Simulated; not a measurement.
In doubt: one-shot GW on d or f shells is unsure, so the values of those runs are not to be relied on.

Two G0W0 runs on FeS2 (Marcasite).

The structure is orthorhombic, space group Pnnm (No. 58). Conventional cell: a = 4.445 Å, b = 5.425 Å, c = 3.386 Å, α = 90.00°, β = 90.00°, γ = 90.00°. Fe has 6 S at 2.24 to 2.25 Å nearest. Nearest to S lie 1 S at 2.21 Å and 3 Fe at 2.24 to 2.25 Å. Farther neighbours and most contacts between anions are not listed.

```xyz
6
Lattice="4.4446 0.0000 0.0000 0.0000 5.4246 0.0000 0.0000 0.0000 3.3864" Properties=species:S:1:pos:R:3 pbc="T T T"
Fe    0.0000    0.0000    0.0000
Fe    2.2223    2.7123    1.6932
S     0.8907    2.0543    0.0000
S     3.5539    3.3703    0.0000
S     3.1130    0.6580    1.6932
S     1.3316    4.7666    1.6932
```

The cell and positions come from the Crystallography Open Database and are kept as given unless a step says otherwise. PAW set soft_2, made with PBE.

The first (start PBE, 4×4×4 mesh, 524 empty bands, screening to 200 eV; 1 × NVIDIA H100 80GB HBM3 (shared by 6 runs) with 3 threads of AMD EPYC 7R13 (Zen 3), shared host) gave, on its mesh: starting gap 0.89 eV, G0W0 gap 0.79 eV, RPA ε∞ (mean) 19.74, 70 s.

**Question.** The second changes empty bands from 524 to 86 and screening cutoff (eV) from 200.0 to 60. What does it give?

It gave: starting gap 0.89 eV, G0W0 gap 1.09 eV, RPA ε∞ (mean) 20.16, 12 s. The G0W0 gap moves by +0.30 eV, +0.00 eV from the start and +0.30 eV from the correction.

Limits: not at the basis limit; no spin polarisation; d states lean on the start; coarse k mesh.

[Paths, hosts, dates, memory and timing lines, banners, echoed tables and standing remarks are left out of the program output.]

[Logs are printed without paths, hosts, clocks, repeated set-up lines and the standing remarks that a program may print on its own settings, such as how far it seeks lower states.]

[Runs of the session that timed out or met a known fault of the program may be left out.]

[Cells called generated may have been cut or substituted from an entry of the Crystallography Open Database or the Materials Project.]

[Hosts, paths, dates, database ids (printed as entryN), source tags and the programs' standing remarks are cut or masked in the printed files.]
